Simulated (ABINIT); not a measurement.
# ZrSiS (P4/nmm): zone-centre phonons

Aim: the zone-centre modes of ZrSiS (P4/nmm).

Main program and level: ABINIT 10.8.3; DFT LDA, scalar-relativistic, plane waves, PseudoDojo norm-conserving pseudopotentials.

Most raw output is cut from this account.

### Step 1. The starting structure

Symmetry: P4/nmm, No. 129, tetragonal system. The conventional cell has a = 3.544 Å, b = 3.544 Å, c = 8.055 Å, α = 90.00°, β = 90.00°, γ = 90.00°. Nearest to Zr lie 5 S at 2.65 to 2.82 Å and 4 Si at 2.82 Å. Nearest to Si lie 4 Si at 2.51 Å and 4 Zr at 2.82 Å. S has 5 Zr at 2.65 to 2.82 Å nearest. Farther neighbours and most contacts between anions are not listed.

### Step 2. A probe with smearing

A first run with smearing and empty bands tells whether the crystal has a gap, which decides between fixed occupations and smearing later on.

File probe.abi:

```
# ground state
tolvrs 1.0d-08
prtden 1
prtwf 1

# basis, mesh and filling
ecut 29.0
ngkpt 6 6 2
nshiftk 1
shiftk 0.0 0.0 0.0
istwfk *1
occopt 7
tsmear 0.005
nband 31
nstep 100
diemac 9.0
prtebands 0
prtgsr 0
useylm 1

# cell and atoms
acell 3*1.0 Angstrom
rprim 
    3.544 0.0 0.0
    0.0 3.544 0.0
    0.0 0.0 8.055
ntypat 3
znucl 40 14 16
natom 6
typat 1 1 2 2 3 3
xred 
    0.0 0.5 0.2725000000
    0.5 0.0 0.7275000000
    0.0 0.0 0.0
    0.5 0.5 0.0
    0.0 0.5 0.6220000000
    0.5 0.0 0.3780000000
pp_dirpath "./pseudo"
pseudos "Zr.upf, Si.upf, S.upf"
```

Launch:

```
$ OMP_NUM_THREADS=1 mpirun -n 16 abinit probe.abi > probe.log
```

It took 14 s on 16 MPI ranks of Arm Neoverse V2, shared host; 3.6 min of CPU time.

Numbers from this step:

| Item | Value |
| --- | --- |
| volume per atom | 16.86 Å³ |
| pressure | -5.271 GPa |
| gap on the k-mesh | 0 eV |

No gap opens on this mesh, so smearing is kept; the printed pressure holds the stress of the finite basis too.

### Step 3. Relaxing the cell and atoms

The harmonic expansion needs vanishing forces, and a free crystal bears no stress, so cell and atoms are brought to rest. Stress is more sensitive to the basis than forces are: the last 3 Ha under the cutoff are smoothed with ecutsm, and the cutoff is raised above that of the later runs.

File relax.abi:

```
# relaxation
ionmov 2
optcell 2
dilatmx 1.08
ntime 40
tolmxf 1.0d-05
tolvrs 1.0d-14
prtwf 0
prtden 0
chksymtnons 0

# basis, mesh and filling
ecut 36.0
ecutsm 3.0
ngkpt 6 6 4
nshiftk 1
shiftk 0.0 0.0 0.0
istwfk *1
occopt 7
tsmear 0.01
nband 31
nstep 100
diemac 1000000.0
prtebands 0
prtgsr 0
useylm 1

# cell and atoms
acell 3*1.0 Angstrom
rprim 
    3.544 0.0 0.0
    0.0 3.544 0.0
    0.0 0.0 8.055
ntypat 3
znucl 40 14 16
natom 6
typat 1 1 2 2 3 3
xred 
    0.0 0.5 0.2725000000
    0.5 0.0 0.7275000000
    0.0 0.0 0.0
    0.5 0.5 0.0
    0.0 0.5 0.6220000000
    0.5 0.0 0.3780000000
pp_dirpath "./pseudo"
pseudos "Zr.upf, Si.upf, S.upf"
```

Launch:

```
$ OMP_NUM_THREADS=1 mpirun -n 16 abinit relax.abi > relax.log
```

Run time: 5.7 min. Hardware: 16 MPI ranks; 1.5 h of CPU time.

Relaxation path:

| step | energy less that of the first step (eV) | largest force (eV/Å) | volume (Å³) |
| --- | --- | --- | --- |
| 1 | 0.0000 | 0.2497 | 101.17 |
| 2 | -0.0407 | 0.1752 | 99.61 |
| 3 | -0.0615 | 0.0949 | 97.44 |
| 4 | -0.0617 | 0.0842 | 97.53 |
| 5 | -0.0622 | 0.0471 | 97.66 |
| 6 | -0.0624 | 0.0199 | 97.64 |
| 7 | -0.0625 | 0.0254 | 97.58 |
| 8 | -0.0625 | 0.0209 | 97.54 |
| 9 | -0.0625 | 0.0110 | 97.53 |
| 10 | -0.0626 | 0.0045 | 97.54 |
| 11 | -0.0626 | 0.0021 | 97.55 |
| 12 | -0.0626 | 0.0016 | 97.55 |
| 13 | -0.0626 | 0.0007 | 97.55 |
| 14 | -0.0626 | 0.0004 | 97.55 |
| 15 | -0.0626 | 0.0001 | 97.54 |

| conventional cell, symmetrised | before | after | change |
| --- | --- | --- | --- |
| a (Å) | 3.544 | 3.501 | -1.2 % |
| b (Å) | 3.544 | 3.501 | -1.2 % |
| c (Å) | 8.055 | 7.959 | -1.2 % |
| volume (Å³/atom) | 16.86 | 16.26 | -3.6 % |

The atoms that moved most (Å, as changes of fractional coordinates times the final cell):

| atom | dx | dy | dz | length |
| --- | --- | --- | --- | --- |
| S5 | 0.000 | 0.000 | -0.013 | 0.013 |
| S6 | 0.000 | 0.000 | 0.013 | 0.013 |
| Zr1 | 0.000 | 0.000 | -0.009 | 0.009 |
| Zr2 | 0.000 | 0.000 | 0.009 | 0.009 |

Final coordinates:

```cif
data_structure
_symmetry_space_group_name_H-M 'P 1'
_symmetry_Int_Tables_number 1
_cell_length_a 3.5008
_cell_length_b 3.5008
_cell_length_c 7.9589
_cell_angle_alpha 90.000
_cell_angle_beta 90.000
_cell_angle_gamma 90.000
_cell_volume 97.54
loop_
_atom_site_label
_atom_site_type_symbol
_atom_site_fract_x
_atom_site_fract_y
_atom_site_fract_z
_atom_site_occupancy
Zr1 Zr 0.00000 0.50000 0.27140 1
Zr2 Zr 0.50000 0.00000 0.72860 1
Si3 Si 0.00000 0.00000 0.00000 1
Si4 Si 0.50000 0.50000 0.00000 1
S5 S 0.00000 0.50000 0.62038 1
S6 S 0.50000 0.00000 0.37962 1
```

This step gave:

| Item | Value |
| --- | --- |
| volume per atom | 16.26 Å³ |
| pressure | -6.97e-4 GPa |

The volume changes by -3.6 % in this run and stands -3.6 % from the first cell.

### Step 4. Ground state

First-order wavefunctions inherit every error of the ground state, hence the very tight tolvrs. Smearing stays on, as the first look found no gap above 0.3 eV.

File gs.abi:

```
# ground state
tolvrs 1.0d-16
prtden 1
prtwf 1

# basis, mesh and filling
ecut 29.0
ngkpt 8 8 4
nshiftk 1
shiftk 0.0 0.0 0.0
istwfk *1
occopt 7
tsmear 0.01
nband 31
nstep 100
diemac 1000000.0
prtebands 0
prtgsr 0
useylm 1

# cell and atoms
acell 3*1.0 Angstrom
rprim 
    3.500847177 0.0 0.0
    0.0 3.500847177 0.0
    0.0 0.0 7.958856568
ntypat 3
znucl 40 14 16
natom 6
typat 1 1 2 2 3 3
xred 
    0.0 0.5 0.2713983951
    0.5 0.0 0.7286016049
    0.0 0.0 0.0
    0.5 0.5 0.0
    0.0 0.5 0.6203842953
    0.5 0.0 0.3796157047
pp_dirpath "./pseudo"
pseudos "Zr.upf, Si.upf, S.upf"
```

Launch:

```
$ OMP_NUM_THREADS=1 mpirun -n 16 abinit gs.abi > gs.log
```

Elapsed: 26 s, on 16 MPI ranks; 7 min of CPU time.

Read from the output:

- pressure: -0.2460 GPa

The cell stands at -0.25 GPa: the relaxation ran with a smoothed and higher cutoff and on another k mesh.

### Step 5. Linear response at Γ

At q = 0 one unit cell holds all displacements. The response is solved for single atoms along the cell's directions, and symmetry skips those that follow from others. The crystal is treated as a metal, which screens a static field, so no field response is asked.

File dfpt_gamma.abi:

```

# common to the responses
getwfk_filepath "gso_WFK"
kptopt 2
nqpt 1
qpt 0.0 0.0 0.0
asr 0
chneut 0

# displacements
rfphon 1
rfatpol 1 6
rfdir 1 1 1
tolvrs 1.0d-10
prtwf 0

# basis, mesh and filling
ecut 29.0
ngkpt 8 8 4
nshiftk 1
shiftk 0.0 0.0 0.0
istwfk *1
occopt 7
tsmear 0.01
nband 31
nstep 100
diemac 1000000.0
prtebands 0
prtgsr 0
useylm 1

# cell and atoms
acell 3*1.0 Angstrom
rprim 
    3.500847177 0.0 0.0
    0.0 3.500847177 0.0
    0.0 0.0 7.958856568
ntypat 3
znucl 40 14 16
natom 6
typat 1 1 2 2 3 3
xred 
    0.0 0.5 0.2713983951
    0.5 0.0 0.7286016049
    0.0 0.0 0.0
    0.5 0.5 0.0
    0.0 0.5 0.6203842953
    0.5 0.0 0.3796157047
pp_dirpath "./pseudo"
pseudos "Zr.upf, Si.upf, S.upf"
```

Launch:

```
$ OMP_NUM_THREADS=1 mpirun -n 16 abinit dfpt_gamma.abi > dfpt_gamma.log
```

Elapsed: 3.2 min, on 16 MPI ranks.

This step gave:

* largest acoustic frequency at the zone centre before the sum rule: 6.53 cm⁻¹
* highest optical zone-centre mode (no LO-TO term): 361.3 cm⁻¹
* lowest optical zone-centre mode: 135.9 cm⁻¹

The acoustic modes at Γ come out as far as 6.5 cm⁻¹ from zero, where they should vanish, a small numerical error.

### Step 6. Modes with the sum rule

anaddb reads the merged derivatives and imposes the acoustic sum rule.

File anaddb.abi:

```
ddb_filepath "gamma_DDB"
output_file "anaddb.abo"
outdata_prefix "anaddb"
asr 1
chneut 1
enunit 2
eivec 1
nph1l 1
qph1l 0.0 0.0 0.0 1.0
```

File mrgddb.in:

```
gamma_DDB
merged
2
dfpt_gammao_DDB
gso_DDB
```

Launch:

```
$ mrgddb < mrgddb.in > mrgddb.log
$ OMP_NUM_THREADS=1 anaddb anaddb.abi > anaddb.log
```

It took 0.5 s on 1 thread.

This step gave:

```
lowest optical zone-centre mode : 135.7 cm⁻¹
```

No LO-TO term; unit eigenvectors of the mass-weighted matrix, from anaddb's displacements. Modes at Γ, with each element's share of the kinetic energy:

| mode | frequency (cm⁻¹) | Zr % | Si % | S % |
| --- | --- | --- | --- | --- |
| 1 | 0.0 | 60 | 19 | 21 |
| 2 | 0.0 | 60 | 19 | 21 |
| 3 | 0.0 | 60 | 19 | 21 |
| 4 | 135.7 | 83 | 1 | 17 |
| 5 | 135.7 | 83 | 1 | 17 |
| 6 | 198.5 | 7 | 78 | 15 |
| 7 | 198.5 | 7 | 78 | 15 |
| 8 | 212.8 | 86 | 0 | 14 |
| 9 | 283.8 | 13 | 9 | 78 |
| 10 | 295.1 | 33 | 3 | 63 |
| 11 | 295.1 | 33 | 3 | 63 |
| 12 | 295.6 | 14 | 0 | 86 |
| 13 | 307.7 | 0 | 100 | 0 |
| 14 | 328.6 | 13 | 11 | 76 |
| 15 | 328.6 | 13 | 11 | 76 |
| 16 | 348.2 | 27 | 72 | 1 |
| 17 | 361.3 | 4 | 89 | 7 |
| 18 | 361.3 | 4 | 89 | 7 |

Displacements in mode 4 (135.7 cm⁻¹), the largest set to 1:
```
Zr1  0.00 -1.00  0.00
Zr2  0.00  1.00  0.00
Si3  0.00 -0.17  0.00
Si4  0.00  0.17  0.00
S5   0.00  0.76  0.00
S6   0.00 -0.76  0.00
```

Displacements in mode 16 (348.2 cm⁻¹), the largest set to 1:
```
Zr1  0.00  0.00  0.34
Zr2  0.00  0.00  0.34
Si3  0.00  0.00 -1.00
Si4  0.00  0.00 -1.00
S5   0.00  0.00 -0.09
S6   0.00  0.00 -0.09
```

The rule moves no optical mode by more than 0.3 cm⁻¹.

### Step 7. Results

```json
{"space group after relaxation": "P4/nmm", "volume per atom": "16.3 Å³", "highest optical zone-centre mode (no LO-TO term)": "361.3 cm⁻¹", "lowest optical zone-centre mode": "135.7 cm⁻¹", "imaginary optical modes at the zone centre (no q mesh in this session)": "none"}
```

What this shows: At the LDA level the optical modes of ZrSiS (P4/nmm) at the zone centre run from 136 to 361 cm⁻¹. These are harmonic frequencies at zero temperature: anharmonic shifts and linewidths and thermal expansion are left out. In a metal the frequencies hang on the k mesh and the smearing, most of all near Kohn anomalies.

[Host names and launcher messages were left out of these logs when they were recorded.]

[Logs are printed without paths, hosts, clocks, repeated set-up lines and the standing remarks that a program may print on its own settings, such as how far it seeks lower states.]

[Hosts, paths, dates, database ids (printed as entryN), source tags and the programs' standing remarks are cut or masked in the printed files.]
